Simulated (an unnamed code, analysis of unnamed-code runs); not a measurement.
## The substitutional impurity Mg_Al in AlN (P6_3mc) at charge 0

How does the lattice of AlN (P6_3mc) respond to Mg_Al at charge 0, and which states lie at the filling edge? The model is a cell of 96 host atoms with 1 Al taken out and 1 Mg put in.

Method: plane-wave PAW DFT, r2SCAN; relaxation and single points of a defect supercell, in the unnamed code.

## (1) Starting point

The cell holds 96 atoms: 47 Al, 48 N and 1 Mg. Its edges and angles: a = 10.762 Å, b = 10.762 Å, c = 9.957 Å, α = 90.0°, β = 90.0°, γ = 120.0°. It derives from AlN (space group P6_3mc). Nearest the centre at fractional (0.667, 0.667, 0.499): Mg77 at 0.00 Å, N82 at 1.89 Å, N84 at 1.89 Å, N83 at 1.89 Å, N92 at 1.90 Å, Al73 at 3.07 Å, Al85 at 3.07 Å, Al75 at 3.07 Å.

Screening for the image-charge correction: ε∞ = (4.50, 4.50, 4.73), ε0 = (8.21, 8.21, 9.77), from a response run on this crystal (DFPT, PBEsol) at that run's own cell.

The cell's shortest repeat is 10.0 Å.

The run is spin-polarised, with the moment locked to 1 μB.

## (2) Relaxation, r2SCAN

Each atom starts 0.05 Å or so off its site in a random direction: a symmetric start keeps its symmetry, and would miss off-centre moves and Jahn–Teller distortions. Forces are taken at the zone centre alone. The electron count is odd, so at least one spin is unpaired; this run locks the moment at 1 μB.

Input file q0_M1.relax_smeared/input.yaml:

```yaml
crystal:
  lattice:
    - [4.66011046, 2.69051603, 0.0]
    - [-4.66011046, 2.69051603, 0.0]
    - [0.0, 0.0, 4.97845463]
  atoms:
    - { symbol: Al, position: [0.0, 0.33333333, 0.49718242] }
    - { symbol: Al, position: [0.33333333, 0.0, 0.49718242] }
    - { symbol: Al, position: [0.66666667, 0.66666667, 0.49718242] }
    - { symbol: Al, position: [0.0, 0.66666667, 0.99718242] }
    - { symbol: Al, position: [0.33333333, 0.33333333, 0.99718242] }
    - { symbol: Al, position: [0.66666667, 0.0, 0.99718242] }
    - { symbol: "N", position: [0.0, 0.66666667, 0.37881758] }
    - { symbol: "N", position: [0.33333333, 0.33333333, 0.37881758] }
    - { symbol: "N", position: [0.66666667, 0.0, 0.37881758] }
    - { symbol: "N", position: [0.0, 0.33333333, 0.87881758] }
    - { symbol: "N", position: [0.33333333, 0.0, 0.87881758] }
    - { symbol: "N", position: [0.66666667, 0.66666667, 0.87881758] }
  supercell: [2, 2, 2]
  defects: [{ substitution: { at: 76, symbol: Mg } }]
basis:
  ecutwfc: 500
  xc_grid: 2
hamiltonian:
  xc: r2scan
kpoints:
  mp_grid: { grid: [1, 1, 1] }
magnetization:
  spin_polarized: true
  initial_magnetization: 1
  spin_locking: { lock_magnetization: hard }
scf:
  occupations: { method: fermi_dirac, width: 0.01 }
  max_iter: 80
output:
  forces: true
  charged_corrections: { epsilon: [4.5, 4.5, 4.73], static_epsilon: [8.21, 8.21, 9.77] }
relax:
  f_tol: 0.01
  max_steps: 80
  random_displacement: { amplitude: 0.05, seed: 2991 }
checkpoint:
  write: "../q0_M1.relax_smeared.run"
  compress: false
  write_wavefunctions: true
  write_every: 100000
```

Run with:

```sh
$ dft run input.yaml --threads 4 --pin off --max-ram 8478MiB --backend cpu --events-out ev --progress --plain --runs-dir out
```

Numbers of over 12 decimals in the logs are rounded to 6 here.

The program printed:

```text
[... repeated set-up lines and file paths are left out, and long positions are rounded to six places ...]
Warning: This run holds its total moment fixed (magnetization.spin_locking.lock_magnetization: hard) and mixes its density by anderson or broyden (scf.mixing.algorithm, typed or taken by auto). [...]
Engine: dft, x86_64-unknown-linux-gnu
Pseudopotentials: kind: paw
Pseudopotential: Al, paw, valence charge 3, recommended cutoff 500 eV (meta_gga), Al.paw
Pseudopotential: N, paw, valence charge 5, recommended cutoff 500 eV (meta_gga), N.paw
Pseudopotential: Mg, paw, valence charge 10, recommended cutoff 500 eV (meta_gga), Mg.paw
Functional definition: r2SCAN
  parameter k0 = 0.174
  parameter k1 = 0.065
  parameter a1 = 4.9479
  exchange = r2scan_x(k0 = k0, k1 = k1, a1 = a1)
  correlation = r2scan_c
Crystal: 96 atoms, lattice volume = 998.726 Å³
Basis set: ecut = 500 eV, 25387 PW (Γ), exchange–correlation on 160×160×150 points (8 copies of the dense FFT grid, shifted against one another)
Bands: 292, of which v1, the nominal top of the filled ones, is band 196 counted from 1 (195 counted from 0)
Symmetry: 1 space group operations
k-points: 1
Non-local potential: Al, projectors of the file, l = 0: 2, l = 1: 2, l = 2: 1
Non-local potential: N, projectors of the file, l = 0: 2, l = 1: 2, l = 2: 1
Non-local potential: Mg, projectors of the file, l = 0: 3, l = 1: 2, l = 2: 1
PAW form: soft (Blöchl's): semilocal exchange-correlation on the pseudo side does not see the compensation charge
PAW frozen core: Al, regenerated for the run's functional (the file was generated under x = pbe(κ = 0.804, μ = 0.219515), c = pbe(β = 0.066725))
PAW frozen core: N, regenerated for the run's functional (the file was generated under x = pbe(κ = 0.804, μ = 0.219515), c = pbe(β = 0.066725))
PAW frozen core: Mg, regenerated for the run's functional (the file was generated under x = pbe(κ = 0.804, μ = 0.219515), c = pbe(β = 0.066725))
PAW one-centre angular grid: Al, 302 points (default); XC on 160 Gauss nodes
PAW one-centre angular grid: N, 302 points (default); XC on 160 Gauss nodes
PAW one-centre angular grid: Mg, 302 points (default); XC on 224 Gauss nodes
Initial density: superposition of atomic densities (chi_scale 0.1, normalization cell, long waves kept (reshape's long-wave potential 0.25 eV rms))
Starting moments: Σ|m| = 1 μB on 96 of 96 sites
Initial wavefunctions: pseudopotential atomic-orbital guess
Functional: x = r2scan, c = r2scan; τ floored in thin density (d = 2e-4 eV/Å³)
SCF iter   1: F=—  HF=-45996.333949 eV  |F-HF|=—  |Δ(HF+E_count)|=         —  Δρ=6.78e-2 (↑6.78e-2 ↓6.69e-2)  dr2=2.29e2  dr2_τ=6.85e0  dr2_m=2.19e-2  M=1.000 μB ∫|m|=1.003 μB  β_m=1.20  ethr=3.10e-3  ⟨swp⟩=6.0  Hψ=2516  notcnv=0  defer=58
preconditioner: auto → Resta (q_TF=auto, 2.334 Å⁻¹)  ε∞=3.3  [insulator: Δε(μ)=0.124 eV  Ē_g=15.114 eV  σ=0.010 eV  W_gap=1.00  n_scr=210 (ndim 8)  ℏωp=23.0 eV  f_vac=0.000  D(μ)=0.43/eV (n_scr^D=0)  ε∞_Penn≈3.3]
spin=Collinear: Resta preconditioning applied to the charge; magnetization (m = ρ↑ − ρ↓) channel mixes plain (no charge-response kernel on spin).
SCF iter   2: F=—  HF=-45951.349412 eV  |F-HF|=—  |Δ(HF+E_count)|=    4.50e1  Δρ=3.52e-2 (↑3.52e-2 ↓3.50e-2)  dr2=6.37e1  dr2_τ=5.57e-1  dr2_m=3.55e-3  M=1.000 μB ∫|m|=1.178 μB  β_m=1.20  ethr=3.10e-3  ⟨swp⟩=3.0  Hψ=1092  notcnv=0  defer=174  κ⁻¹=1.0e0(r=1)
SCF iter   3: F=—  HF=-45944.724170 eV  |F-HF|=—  |Δ(HF+E_count)|=    6.63e0  Δρ=1.81e-2 (↑1.78e-2 ↓1.81e-2)  dr2=8.20e0  dr2_τ=8.93e-2  dr2_m=2.63e-2  M=1.000 μB ∫|m|=1.264 μB  β_m=1.20  ethr=3.10e-3  ⟨swp⟩=3.0  Hψ=834  notcnv=0  defer=174  κ⁻¹=6.8e-2(r=2)
SCF iter   4: F=—  HF=-45945.566045 eV  |F-HF|=—  |Δ(HF+E_count)|=   8.42e-1  Δρ=1.21e-2 (↑1.21e-2 ↓1.21e-2)  dr2=3.11e0  dr2_τ=4.51e-2  dr2_m=1.89e-3  M=1.000 μB ∫|m|=1.208 μB  β_m=1.20  ethr=2.10e-3  ⟨swp⟩=2.0  Hψ=690  notcnv=0  defer=174  κ⁻¹=7.0e-3(r=3)
SCF iter   5: F=—  HF=-45945.853216 eV  |F-HF|=—  |Δ(HF+E_count)|=   2.87e-1  Δρ=4.39e-3 (↑2.28e-3 ↓4.39e-3)  dr2=3.77e-1  dr2_τ=7.92e-3  dr2_m=3.27e-2  M=1.000 μB ∫|m|=1.207 μB  β_m=1.20  ethr=7.94e-4  ⟨swp⟩=2.5  Hψ=707  notcnv=0  defer=174  κ⁻¹=1.0e-3(r=4)
SCF iter   6: F=—  HF=-45945.856350 eV  |F-HF|=—  |Δ(HF+E_count)|=   3.13e-3  Δρ=2.95e-3 (↑1.73e-3 ↓2.95e-3)  dr2=2.04e-1  dr2_τ=2.34e-3  dr2_m=8.97e-3  M=1.000 μB ∫|m|=1.192 μB  β_m=1.20  ethr=9.64e-5  ⟨swp⟩=2.0  Hψ=599  notcnv=0  defer=174  κ⁻¹=3.8e-4(r=5)
SCF iter   7: F=—  HF=-45945.849244 eV  |F-HF|=—  |Δ(HF+E_count)|=   7.11e-3  Δρ=9.70e-4 (↑9.70e-4 ↓9.18e-4)  dr2=1.92e-2  dr2_τ=5.71e-4  dr2_m=1.12e-3  M=1.000 μB ∫|m|=1.193 μB  β_m=1.20  ethr=5.22e-5  ⟨swp⟩=3.0  Hψ=777  notcnv=0  defer=174  κ⁻¹=1.3e-4(r=6)
SCF iter   8: F=—  HF=-45945.854806 eV  |F-HF|=—  |Δ(HF+E_count)|=   5.56e-3  Δρ=9.40e-4 (↑5.74e-4 ↓9.40e-4)  dr2=1.56e-2  dr2_τ=3.06e-4  dr2_m=1.90e-3  M=1.000 μB ∫|m|=1.193 μB  β_m=1.20  ethr=4.90e-6  ⟨swp⟩=2.5  Hψ=728  notcnv=0  defer=174  κ⁻¹=5.3e-5(r=7)
SCF iter   9: F=—  HF=-45945.855723 eV  |F-HF|=—  |Δ(HF+E_count)|=   9.17e-4  Δρ=5.65e-4 (↑4.22e-4 ↓5.65e-4)  dr2=6.53e-3  dr2_τ=9.78e-5  dr2_m=3.41e-4  M=1.000 μB ∫|m|=1.193 μB  β_m=1.20  ethr=3.99e-6  ⟨swp⟩=2.0  Hψ=727  notcnv=0  defer=174  κ⁻¹=9.7e-6(r=8)
SCF iter  10: F=—  HF=-45945.856013 eV  |F-HF|=—  |Δ(HF+E_count)|=   2.90e-4  Δρ=4.23e-4 (↑2.51e-4 ↓4.23e-4)  dr2=2.95e-3  dr2_τ=6.72e-5  dr2_m=3.89e-4  M=1.000 μB ∫|m|=1.192 μB  β_m=1.20  ethr=1.67e-6  ⟨swp⟩=2.0  Hψ=853  notcnv=0  defer=174  κ⁻¹=1.2e-5(r=8)
SCF iter  11: F=—  HF=-45945.856258 eV  |F-HF|=—  |Δ(HF+E_count)|=   2.45e-4  Δρ=3.28e-4 (↑1.77e-4 ↓3.28e-4)  dr2=2.06e-3  dr2_τ=2.95e-5  dr2_m=1.96e-4  M=1.000 μB ∫|m|=1.192 μB  β_m=1.20  ethr=7.54e-7  ⟨swp⟩=2.0  Hψ=690  notcnv=0  defer=174  κ⁻¹=4.0e-5(r=8)
SCF iter  12: F=—  HF=-45945.856568 eV  |F-HF|=—  |Δ(HF+E_count)|=   3.10e-4  Δρ=1.80e-4 (↑1.12e-4 ↓1.80e-4)  dr2=5.66e-4  dr2_τ=1.18e-5  dr2_m=6.71e-5  M=1.000 μB ∫|m|=1.191 μB  β_m=1.20  ethr=5.27e-7  ⟨swp⟩=2.0  Hψ=724  notcnv=0  defer=174  κ⁻¹=3.0e-5(r=8)
SCF iter  13: F=—  HF=-45945.856658 eV  |F-HF|=—  |Δ(HF+E_count)|=   9.01e-5  Δρ=9.41e-5 (↑3.71e-5 ↓9.41e-5)  dr2=1.75e-4  dr2_τ=2.55e-6  dr2_m=1.78e-5  M=1.000 μB ∫|m|=1.191 μB  β_m=1.20  ethr=1.45e-7  ⟨swp⟩=2.0  Hψ=703  notcnv=0  defer=174  κ⁻¹=1.8e-4(r=8)
SCF iter  14: F=—  HF=-45945.856659 eV  |F-HF|=—  |Δ(HF+E_count)|=   9.05e-7  Δρ=2.62e-5 (↑2.00e-5 ↓2.62e-5)  dr2=1.70e-5  dr2_τ=2.22e-7  dr2_m=8.71e-7  M=1.000 μB ∫|m|=1.191 μB  β_m=1.20  ethr=4.49e-8  ⟨swp⟩=2.0  Hψ=702  notcnv=0  defer=174  κ⁻¹=4.8e-5(r=8)
[...]
relax step   5: F+E_penalty+E_count = -45949.27516649 eV  Δ(F+E_penalty+E_count) = -2.763e-2 eV  max|allowed force component| = 1.206e-1 eV/Å  Δτ_max = 0.0623 Å  (8 SCF iters, dr2 threshold 9.07e-5 eV, accepted)
relax step   6: F+E_penalty+E_count = -45949.27913621 eV  Δ(F+E_penalty+E_count) = -3.970e-3 eV  max|allowed force component| = 1.877e-2 eV/Å  Δτ_max = 0.0146 Å  (8 SCF iters, dr2 threshold 9.10e-7 eV, accepted)
SCF iter   1: F=—  HF=-45949.279136 eV  |F-HF|=—  |Δ(HF+E_count)|=         —  Δρ=1.48e-4 (↑5.10e-5 ↓1.48e-4)  dr2=4.67e-4  dr2_τ=9.64e-5  dr2_m=4.27e-5  M=1.000 μB ∫|m|=1.195 μB  β_m=1.20  ethr=3.36e-7  ⟨swp⟩=4.0  Hψ=1350  notcnv=0  defer=174
SCF iter   2: F=—  HF=-45949.279108 eV  |F-HF|=—  |Δ(HF+E_count)|=   2.81e-5  Δρ=5.78e-5 (↑5.07e-5 ↓5.78e-5)  dr2=1.88e-4  dr2_τ=8.91e-7  dr2_m=6.99e-7  M=1.000 μB ∫|m|=1.195 μB  β_m=1.20  ethr=1.20e-7  ⟨swp⟩=2.0  Hψ=1044  notcnv=0  defer=174  κ⁻¹=1.0e0(r=1)
SCF iter   3: F=—  HF=-45949.279091 eV  |F-HF|=—  |Δ(HF+E_count)|=   1.68e-5  Δρ=6.07e-5 (↑3.14e-5 ↓6.07e-5)  dr2=5.59e-5  dr2_τ=2.24e-6  dr2_m=1.01e-5  M=1.000 μB ∫|m|=1.195 μB  β_m=1.20  ethr=4.81e-8  ⟨swp⟩=2.0  Hψ=741  notcnv=0  defer=174  κ⁻¹=2.2e-1(r=2)
SCF iter   4: F=—  HF=-45949.279356 eV  |F-HF|=—  |Δ(HF+E_count)|=   2.65e-4  Δρ=3.01e-5 (↑2.00e-5 ↓3.01e-5)  dr2=2.45e-5  dr2_τ=2.56e-7  dr2_m=1.16e-6  M=1.000 μB ∫|m|=1.195 μB  β_m=1.20  ethr=1.43e-8  ⟨swp⟩=2.0  Hψ=782  notcnv=0  defer=174  κ⁻¹=1.1e-2(r=3)
SCF iter   5: F=—  HF=-45949.279355 eV  |F-HF|=—  |Δ(HF+E_count)|=   1.23e-6  Δρ=1.98e-5 (↑1.19e-5 ↓1.98e-5)  dr2=9.79e-6  dr2_τ=1.25e-7  dr2_m=6.38e-7  M=1.000 μB ∫|m|=1.195 μB  β_m=1.20  ethr=6.26e-9  ⟨swp⟩=2.0  Hψ=773  notcnv=0  defer=174  κ⁻¹=3.1e-3(r=4)
SCF iter   6: F=—  HF=-45949.279355 eV  |F-HF|=—  |Δ(HF+E_count)|=   3.07e-7  Δρ=4.20e-6 (↑3.91e-6 ↓4.20e-6)  dr2=4.17e-7  dr2_τ=4.56e-9  dr2_m=8.57e-9  M=1.000 μB ∫|m|=1.195 μB  β_m=1.20  ethr=2.50e-9  ⟨swp⟩=2.0  Hψ=799  notcnv=0  defer=174  κ⁻¹=2.7e-4(r=5)
SCF iter   7: F=—  HF=-45949.279355 eV  |F-HF|=—  |Δ(HF+E_count)|=   9.00e-8  Δρ=2.39e-6 (↑2.39e-6 ↓2.38e-6)  dr2=1.27e-7  dr2_τ=1.18e-9  dr2_m=2.05e-9  M=1.000 μB ∫|m|=1.195 μB  β_m=1.20  ethr=1.07e-10  ⟨swp⟩=2.0  Hψ=739  notcnv=0  defer=174  κ⁻¹=1.5e-4(r=6)
SCF iter   8: F=-45949.279355 eV  HF=-45949.279355 eV  |F-HF|=3.55e-9  |Δ(HF+E_count)|=   3.87e-8  Δρ=8.27e-7 (↑7.96e-7 ↓8.27e-7)  dr2=1.54e-8  dr2_τ=2.21e-10  dr2_m=3.90e-10  M=1.000 μB ∫|m|=1.195 μB  ethr=2.56e-11  ⟨swp⟩=3.0  Hψ=1374  notcnv=0
SCF 7 converged in 8 iterations: F = -45949.279355 eV  dr2 = 1.54e-8
relax step   7: F+E_penalty+E_count = -45949.27935484 eV  Δ(F+E_penalty+E_count) = -2.186e-4 eV  max|allowed force component| = 8.331e-3 eV/Å  Δτ_max = 0.0027 Å  (8 SCF iters, accepted)
NSCF: frozen V_eff on 1 k-points
the band table was solved once a step of the walk had ended and its energy, with any forces and stress, was formed, with the checks that follow a solve (2769 applications of the Hamiltonian). They found nothing against the state; [...]
iter 1 solved again at ethr=3.91e-12 eV; its pass at ethr=3.10e-3 eV (dr2=1.53e-8 eV) is discarded
SCF iter   1: F=—  HF=-45949.279355 eV  |F-HF|=—  |Δ(HF+E_count)|=         —  Δρ=8.27e-7 (↑7.96e-7 ↓8.27e-7)  dr2=1.54e-8  dr2_τ=2.21e-10  dr2_m=3.89e-10  M=1.000 μB ∫|m|=1.195 μB  β_m=1.20  ethr=3.91e-12  ⟨swp⟩=1.0  Hψ=1622  notcnv=0
SCF iter   2: F=-45949.279355 eV  HF=-45949.279355 eV  |F-HF|=2.89e-9  |Δ(HF+E_count)|=   2.44e-9  Δρ=5.76e-7 (↑5.61e-7 ↓5.76e-7)  dr2=8.20e-9  dr2_τ=7.62e-11  dr2_m=4.64e-11  M=1.000 μB ∫|m|=1.195 μB  ethr=3.91e-12  ⟨swp⟩=2.0  Hψ=983  notcnv=0
SCF 8 converged in 2 iterations: F = -45949.279355 eV  dr2 = 8.20e-9
NSCF: frozen V_eff on 1 k-points
the band table was solved once a step of the walk had ended and its energy, with any forces and stress, was formed, with the checks that follow a solve (2038 applications of the Hamiltonian). They found nothing against the state; [...]
SCF converged after 2 iterations
Stability not checked: this state was not tested for a lower state beside it, because the mixer in use, unlike msr1, does not test its closes by its own steps (another_mixer; see scf.mixing.algorithm and scf.lower_state_search)
Magnetization: 1.0000 μB (196.0000 up, 195.0000 down)
Absolute magnetization: 1.1990 μB (∫|ρ↑−ρ↓|, with the PAW one-centre terms)
Spin contamination: 0.0025 ħ² per cell (⟨S²⟩ above its minimum at these occupations)
Per-site moments (μB) at R_I (Å): [(2.51610410044557e-5, 0.778535), (2.5219193297779706e-5, 0.778526), (1.1462187471967798e-5, 0.778415), [... 93 left out ...]
Free energy (F): -45949.279355 eV
Harris-Foulkes:  -45949.279355 eV  (|F-HF|=2.89e-9)
Internal energy: -45949.279351 eV  (E = F + TS)
E sigma→0 (E₀):  -45949.279353 eV
Entropy (-TS):   -0.000004 eV (-0.000 meV/atom)
Fermi energy:    7.008842 (↑ 9.371283, ↓ 6.993509) eV
--- Per-component energies (eV) ---
  E_band       = 222.426863
  E_kinetic    = 7767.669498
  E_local      = -12600.764170  (includes V_loc(G=0)·N_el)
  E_nonlocal   = 2692.703863
  E_hartree    = 4476.588983
  E_xc         = -4738.014378
  E_vxc        = -5731.895386  (∫ρ·V_xc dr)
  E_paw        = -28740.917275  (= ΣΔE_a)
  E_vpaw       = -1167.183421  (= ΣTr[D̂ρ^β])
  E_aug_tail   = 0.000909  (compensation charges beyond the density's cutoff)
  E_vtau       = 308.717804  (kinetic-family band-sum trace: ∫τ·v_τ [+ j·A + Jᵃ·Aᵃ] dr)
  E_ewald      = -14802.276394
  E_core_change = -4.270386  (= ΣΔE_core)
  E_smearing   = -0.000004  (= −TS)
  E_closure    = 0.000000  (closes the sum)
  Σ components = -45949.279355   (vs F -45949.279355, Δ=0.00e0)
--- Forces (eV/Å), atoms counted from 1 ---
  atom   1  Al     0.00013985     0.00034314     0.00148654
  atom   2  Al    -0.00056018     0.00114662     0.00158992
  [... 70 atoms left out ...]
  atom  73  Al     0.00296217     0.00195521    -0.00281414
  atom  74  Al    -0.00270936     0.00135037    -0.00249924
  atom  75  Al    -0.00070345    -0.00320232    -0.00201553
  [... 1 atom left out ...]
  atom  77  Mg     0.00005043     0.00006668    -0.00729227
  [... 4 atoms left out ...]
  atom  82  N      0.00006413    -0.00020229     0.00522316
  atom  83  N     -0.00001130    -0.00005983     0.00531203
  atom  84  N      0.00005030     0.00004405     0.00508886
  atom  85  Al    -0.00753901    -0.00422902     0.00076125
  [... 1 atom left out ...]
  atom  87  Al    -0.00040929     0.00829249     0.00067685
  [... 4 atoms left out ...]
  atom  92  N      0.00018111    -0.00014826     0.00333421
  [... 4 atoms left out ...]
  max |Σ_I F_I| component: 1.49e-2 eV/Å
--- Band table (eV) ---
  k-point 0 ↑: bands = ["-67.9910", "-33.1508", "-33.0934", "-33.0934", [... 284 left out ...] "18.2874", "18.3606", "18.5359", "18.6629"]
  k-point 0 ↓: bands = ["-67.9896", "-33.1432", "-33.0927", "-33.0927", [... 284 left out ...] "18.3101", "18.3955", "18.5919", "18.6638"]
--- Relaxed structure (7 steps of the walk, 7 accepted, 0 SCFs on fresh bases) ---
  F+E_penalty+E_count = -45949.27935484 eV   max|allowed force component| = 8.331e-3 eV/Å
  atoms:
    - { symbol: Al, position: [0.001028, 0.167646, 0.249431] }
    - { symbol: Al, position: [0.167839, 0.000831, 0.249431] }
    [... 70 atoms left out ...]
    - { symbol: Al, position: [0.499422, 0.667232, 0.249758] }
    - { symbol: Al, position: [0.667428, 0.499232, 0.249757] }
    - { symbol: Al, position: [0.835435, 0.835238, 0.249754] }
    [... 1 atom left out ...]
    - { symbol: Mg, position: [0.667432, 0.667239, 0.494282] }
    [... 4 atoms left out ...]
    - { symbol: N, position: [0.488673, 0.667235, 0.437206] }
    - { symbol: N, position: [0.667430, 0.488481, 0.437206] }
    - { symbol: N, position: [0.846194, 0.846000, 0.437207] }
    - { symbol: Al, position: [0.498759, 0.667234, 0.749458] }
    [... 1 atom left out ...]
    - { symbol: Al, position: [0.836102, 0.835905, 0.749458] }
    [... 4 atoms left out ...]
    - { symbol: N, position: [0.667429, 0.667235, 0.705503] }
    [... 4 atoms left out ...]
```

Run time: 1.7 min. Hardware: 4 threads of Intel Xeon Gold 6455B (Sapphire Rapids), shared host; peak memory 2.7 GiB.

The steps of the relaxation:

```tsv
step	energy less that of the first step (eV)	largest force component (eV/Å)
1	0.0000	3.5632
2	-2.3630	1.8763
3	-3.3397	0.8957
4	-3.3909	0.6309
5	-3.4185	0.1206
6	-3.4225	0.0188
7	-3.4227	0.0083
```

The atoms that moved most (Å, from the sites as typed, ahead of the random displacement, the mean shift of all atoms taken out):

```tsv
atom	dx	dy	dz	length
N92	0.000	0.000	0.154	0.154
N84	0.000	0.130	-0.028	0.133
N82	-0.113	-0.065	-0.028	0.133
N83	0.113	-0.065	-0.028	0.133
Mg77	0.000	0.000	-0.049	0.049
N11	0.008	0.022	0.001	0.023
N10	-0.008	0.022	0.001	0.023
N36	-0.023	-0.004	0.001	0.023
```

The largest force component ends at 0.0083 eV/Å, within the tolerance of 0.01 eV/Å. The energy fell by 3.42 eV, counted from the randomly displaced start.

Neighbours of Mg77 at the end:

```tsv
atom	distance (Å)
N82	2.006
N83	2.006
N84	2.006
N92	2.103
N80	3.014
Al75	3.033
Al73	3.033
Al74	3.033
```

(Part 1 of 2 ends here.)

[Logs are printed without paths, hosts, clocks, repeated set-up lines and the standing remarks that a program may print on its own settings, such as how far it seeks lower states.]

[Hosts, paths, dates, database ids (printed as entryN), source tags and the programs' standing remarks are cut or masked in the printed files.]

[A defect's name tells the site on which it was built; relaxed atoms can leave that site.]

[For some hosts the program warned that the k-mesh of the response run may be too coarse for force constants and the static dielectric constant; such warnings are not shown here.]
